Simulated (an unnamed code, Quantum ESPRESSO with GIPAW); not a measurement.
# Working through the 19F shielding tensor of MgF2

A GIPAW calculation (PBEsol, plane-wave PAW, Quantum ESPRESSO with GIPAW in a patched development version; no macroscopic shape term) gives this shielding tensor, in ppm and Cartesian axes, for one F site of MgF2 (atom 5; bound to Mg3; site symmetry 3):

```
    317.40        1.72       -1.22
      1.22      317.40        1.72
     -1.72        1.22      317.40
```

The cell is the Pa-3 form of a database entry, atoms relaxed, static and at 0 K.

Shifts follow from reference lines fitted to measured solids with this functional and these files. 19F: δ = (91.3 − σ) / 1.246, zero at CFCl3, fitted to 13 measured values, from BaF2, BaLiF3, CdF2, InF3, K3YF6, KF, LiF, NaF and YF3 and others, with a scatter of 7.0 ppm r.m.s. (this compound left out) (CaF2, LaF3 and ScF3 fall off this line, as semilocal functionals put their cations' empty d or f shells too low, and are left out), on σ without the shape term. Kinds of site that fitted badly were split off after the misses were seen, so the scatter is that of the points kept.

**Task.** Find the isotropic shielding, the principal values, span and skew, and the reduced anisotropy and asymmetry, and turn them into shifts.

1. The isotropic value is a third of the trace: (317.40 + 317.40 + 317.40) / 3 = 317.4 ppm.

2. Line positions depend to first order on the symmetric part alone, (σ + σᵀ)/2. The antisymmetric part, at most 0.2 ppm here, drops out. Less the isotropic value, the symmetric part is

```
      0.00        1.47       -1.47
      1.47        0.00        1.47
     -1.47        1.47        0.00
```

3. For this traceless matrix D, let p = tr(D²)/6 = 2.161 and q = det(D)/2 = -3.177. With φ = arccos(q / p^(3/2)) / 3 = 60.00°, the eigenvalues are 2√p cos(φ + 120°·m): 1.5, 1.5 and -2.9. So σ11 = 314.5, σ22 = 318.9 and σ33 = 318.9 ppm.

4. Span Ω = σ33 − σ11 = 4.4 ppm. Skew κ = 3(σ_iso − σ22)/Ω = -1.00.

5. In the Haeberlen order, zz is the value farthest from σ_iso (314.5), yy the nearest (318.9). The reduced anisotropy is σ_zz − σ_iso = -2.9 ppm and η = (σ_yy − σ_xx)/(σ_zz − σ_iso) = 0.00. η = 0 and κ = ±1 follow from the axis through the site.

6. On the shift scale δ = (91.3 − σ) / 1.246: δ_iso = -181.5 ppm, δ11 = -179.1, δ22 = -182.7, δ33 = -182.7 ppm. From the shielding alone, a static powder pattern of a rigid site has its edges at δ11 and δ33 and its peak at δ22; dipolar couplings among these abundant spins would blur it. The line's scatter, 7.0 ppm, is the least error to expect on δ_iso. The slope was fitted to isotropic values, so its use on principal values is an assumption.

Wall times in the study that this comes from, which may hold more runs than are used here (PBEsol, MgF2, 12 atoms, k-mesh 3×3×3, cutoff 65 Ry), all on 4 MPI ranks of Arm Neoverse V1, shared host:

| program | run | wall time |
| --- | --- | --- |
| Quantum ESPRESSO's pw.x | SCF | 13 s |
| Quantum ESPRESSO's gipaw.x | NMR shieldings | 3.1 min |

Each time is that of one step. Some steps read the files of earlier runs, which need not all be listed here.

[Banner, clock, file and message-heading lines were taken out of the pw.x and gipaw.x logs.]

[Logs are printed without paths, hosts, clocks, repeated set-up lines and the standing remarks that a program may print on its own settings, such as how far it seeks lower states.]

[Hosts, paths, dates, database ids (printed as entryN), source tags and the programs' standing remarks are cut or masked in the printed files.]

[This study's Quantum ESPRESSO runs used a patched development version (8.0dev).]
